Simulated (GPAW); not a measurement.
# Local fields in the dielectric function of NaF (Villiaumite), part 2 of 2

Wanted: the dielectric function of NaF (Villiaumite), with cost.

GPAW 26.7.0; PBE and many-body steps on it, plane waves.

So far. Step 4 (ALDA response): The static value is 1.82. Step 5 (RPA response, local-field cutoff (10×10×10 mesh, 33 …): The static value is 1.77.

## 6. RPA response, fewer bands (10×10×10 mesh, 12 bands, screening to 50 eV, broadening 0.2 eV)

Level of this step: linear response, RPA, on PBE, plane waves, PAW (GPAW).

File run.py:

```python
import json
import numpy as np
from gpaw.mpi import world
from gpaw.response.df import DielectricFunction

df = DielectricFunction('full.gpw',
    ecut=50,
    nbands=12,
    eta=0.2,
    frequencies={'type': 'nonlinear', 'domega0': 0.05, 'omega2': 10.0},
    intraband=False,
    txt='df.txt')
res = {'optical': {}, 'eels': []}
for d in 'x':
    y0, y = df.get_dielectric_function(direction=d, xc='RPA', filename=None)
    res['optical'][d] = [y0.real, y0.imag, y.real, y.imag]
res['w'] = df.get_frequencies()
for q_c in []:
    res['eels'].append(df.get_eels_spectrum(q_c=q_c, xc='RPA', filename=None))

if world.rank == 0:
    with open('result.json', 'w') as f:
        json.dump(res, f, default=lambda x: x.tolist())
```

Launch:

```
mpirun -n 4 gpaw python run.py
```

Numbers of over 12 decimals in the logs are rounded to 6 here.

The program printed:

```text
Using integrator: PointIntegrator
NonLinearFrequencyDescriptor(from 0.000 to 43.300 eV, 311 points)
Nonperiodic BCs:  [False False False]
Using integrator: PointIntegrator
NonLinearFrequencyDescriptor(from 0.000 to 43.300 eV, 311 points)
Nonperiodic BCs:  [False False False]

Calculating chi0 body with:
    Ground state adapter containing:
    Number of spins: 1
    Number of kpoints: 1000
    Number of irreducible kpoints: 47
    Number of completely occupied states: 7
    Number of partially occupied states: 7
    Occupied states memory: 0.8544921875 M / cpu

[...]
Ground state adapter containing:
    Number of spins: 1
    Number of kpoints: 1000
    Number of irreducible kpoints: 47
    Number of completely occupied states: 7
    Number of partially occupied states: 7
    Occupied states memory: 0.8544921875 M / cpu

    Linear response parametrization:
    Number of frequency points: 311
    Planewave cutoff: 50.0
    Number of bands: 12
    Number of planewaves: 15
    Broadening (eta): 0.2
Integrating chi0 head and wings.

Symmetries of q_c:
    Direct symmetries (Uq -> q): 48
    Indirect symmetries (TUq -> q): 0
In total 48 allowed symmetries.

  [... matrices ...]
47 groups of equivalent kpoints. 95.3% reduction.

Integral kind: spectral function wings
```

Wall time 3.6 s (4 MPI ranks of Arm Neoverse V1, shared host); peak memory 0.48 GiB; 14 s of CPU time.

Numbers from this step:

- ε at zero frequency: 1.663
- the same without local fields: 1.689

## 7. RPA response, scissors (10×10×10 mesh, 33 bands, screening to 50 eV, broadening 0.2 eV)

Edit run.py of step 6 so:

```diff
@@ -7,3 +7,3 @@
     ecut=50,
-    nbands=12,
+    nbands=33,
     eta=0.2,
@@ -11,2 +11,3 @@
     intraband=False,
+    eshift=1.5,
     txt='df.txt')
```

Launch:

```
mpirun -n 4 gpaw python run.py
```

The program printed:

```text
Using integrator: PointIntegrator
NonLinearFrequencyDescriptor(from 0.000 to 83.949 eV, 376 points)
Nonperiodic BCs:  [False False False]
Using integrator: PointIntegrator
NonLinearFrequencyDescriptor(from 0.000 to 83.949 eV, 376 points)
Nonperiodic BCs:  [False False False]

Calculating chi0 body with:
    Ground state adapter containing:
    Number of spins: 1
    Number of kpoints: 1000
    Number of irreducible kpoints: 47
    Number of completely occupied states: 7
    Number of partially occupied states: 7
    Occupied states memory: 0.8544921875 M / cpu

[...]
Ground state adapter containing:
    Number of spins: 1
    Number of kpoints: 1000
    Number of irreducible kpoints: 47
    Number of completely occupied states: 7
    Number of partially occupied states: 7
    Occupied states memory: 0.8544921875 M / cpu

    Linear response parametrization:
    Number of frequency points: 376
    Planewave cutoff: 50.0
    Number of bands: 33
    Number of planewaves: 15
    Broadening (eta): 0.2
Integrating chi0 head and wings.

Symmetries of q_c:
    Direct symmetries (Uq -> q): 48
    Indirect symmetries (TUq -> q): 0
In total 48 allowed symmetries.

  [... matrices ...]
47 groups of equivalent kpoints. 95.3% reduction.

Integral kind: spectral function wings
```

Wall time 4 s (4 MPI ranks); peak memory 0.55 GiB; 16 s of CPU time.

This step gave:

```
ε at zero frequency           : 1.701
the same without local fields : 1.766
```

The static value is 1.70.

The ε₂ has structure finer than the step of the table below, so its rows give means over 1 eV, whole bins alone (the curve runs from 0 to 39.8 eV). Peaks (eV: height): xx, no local fields 11.2: 0.960, 12.4: 1.18, 15.4: 1.82, 20.8: 1.12, 34.2: 0.505; xx, local fields 9.2: 0.662, 10.0: 0.756, 11.2: 0.898, 12.4: 1.06, 15.4: 1.44, 21.8: 0.967, 31.6: 0.437.

RPA, broadening 0.2 eV. The ε₂ by photon energy; means over each step:

```tsv
photon energy (eV)	xx, no local fields	xx, local fields
1	0.00144	0.00132
2	0.00302	0.00277
3	0.00493	0.00453
4	0.00749	0.00691
5	0.0114	0.0106
6	0.0188	0.0176
7	0.0427	0.0408
8	0.267	0.262
9	0.554	0.539
10	0.692	0.663
11	0.767	0.719
12	0.874	0.796
13	0.954	0.851
14	0.785	0.665
15	1.26	0.969
16	1.28	1.13
17	0.861	0.751
18	0.804	0.677
19	0.720	0.598
20	0.743	0.591
21	1.05	0.837
22	0.918	0.871
23	0.507	0.503
24	0.456	0.432
25	0.423	0.393
26	0.368	0.368
27	0.328	0.318
28	0.271	0.248
29	0.314	0.279
30	0.378	0.305
31	0.477	0.409
32	0.413	0.412
33	0.405	0.371
34	0.485	0.413
35	0.442	0.396
36	0.380	0.398
37	0.287	0.347
38	0.247	0.284
39	0.262	0.291
```

## 8. RPA response, more bands than the file holds (10×10×10 mesh, 99 bands, screening to 30 eV, broadening 0.2 eV)

Edit run.py of step 7 so:

```diff
@@ -6,4 +6,4 @@
 df = DielectricFunction('full.gpw',
-    ecut=50,
-    nbands=33,
+    ecut=30,
+    nbands=99,
     eta=0.2,
@@ -11,3 +11,2 @@
     intraband=False,
-    eshift=1.5,
     txt='df.txt')
```

Launch:

```
mpirun -n 4 gpaw python run.py
```

The program printed:

```text

--- the script ended with ---
AssertionError: (99, 39)
```

The job ended after 12 s (4 MPI ranks; peak memory 0.54 GiB).

The run stopped with an error after 12 s.

The fault put into this input: more bands than the file holds.

## 9. The runs together

Times are wall times on 4 MPI ranks of Arm Neoverse V1, shared host, good to a factor of about two.

```tsv
run	ε(0)	without local fields	time
RPA response	1.77	1.85	10 s
ALDA response	1.82	1.85	5.1 s
RPA response, local-field cutoff (10×10×10 mesh, 33 bands, screening to 100 eV, broadening 0.2 eV)	1.77	1.85	5.4 s
RPA response, fewer bands (10×10×10 mesh, 12 bands, screening to 50 eV, broadening 0.2 eV)	1.66	1.69	3.6 s
RPA response, scissors (10×10×10 mesh, 33 bands, screening to 50 eV, broadening 0.2 eV)	1.70	1.77	4 s
```

## 10. Summary of results

* RPA response: ε(0) 1.77
* ALDA response: ε(0) 1.82
* RPA response, local-field cutoff (10×10×10 mesh, 33 bands, screening to 100 eV, broadening 0.2 eV): ε(0) 1.77
* RPA response, fewer bands (10×10×10 mesh, 12 bands, screening to 50 eV, broadening 0.2 eV): ε(0) 1.66
* RPA response, scissors (10×10×10 mesh, 33 bands, screening to 50 eV, broadening 0.2 eV): ε(0) 1.70

In words: In the optical limit the electronic ε(0) is 1.77, against 1.85 without local fields. ALDA response: ε(0) = 1.82. RPA response, local-field cutoff (10×10×10 mesh, 33 bands, screening to 100 eV, broadening 0.2 eV): ε(0) = 1.77. RPA response, fewer bands (10×10×10 mesh, 12 bands, screening to 50 eV, broadening 0.2 eV): ε(0) = 1.66. RPA response, scissors (10×10×10 mesh, 33 bands, screening to 50 eV, broadening 0.2 eV): ε(0) = 1.70. ε(0) converges slowly with a Γ-centred mesh, and this one is not shown settled. Unless a shift is named, the levels are those of the density functional, and only a kernel with a long-range part can bind an exciton.

[Paths, hosts, dates, memory and timing lines, banners, echoed tables and standing remarks are left out of the program output.]

[Logs are printed without paths, hosts, clocks, repeated set-up lines and the standing remarks that a program may print on its own settings, such as how far it seeks lower states.]

[Runs of the session that timed out or met a known fault of the program may be left out.]

[Hosts, paths, dates, database ids (printed as entryN), source tags and the programs' standing remarks are cut or masked in the printed files.]
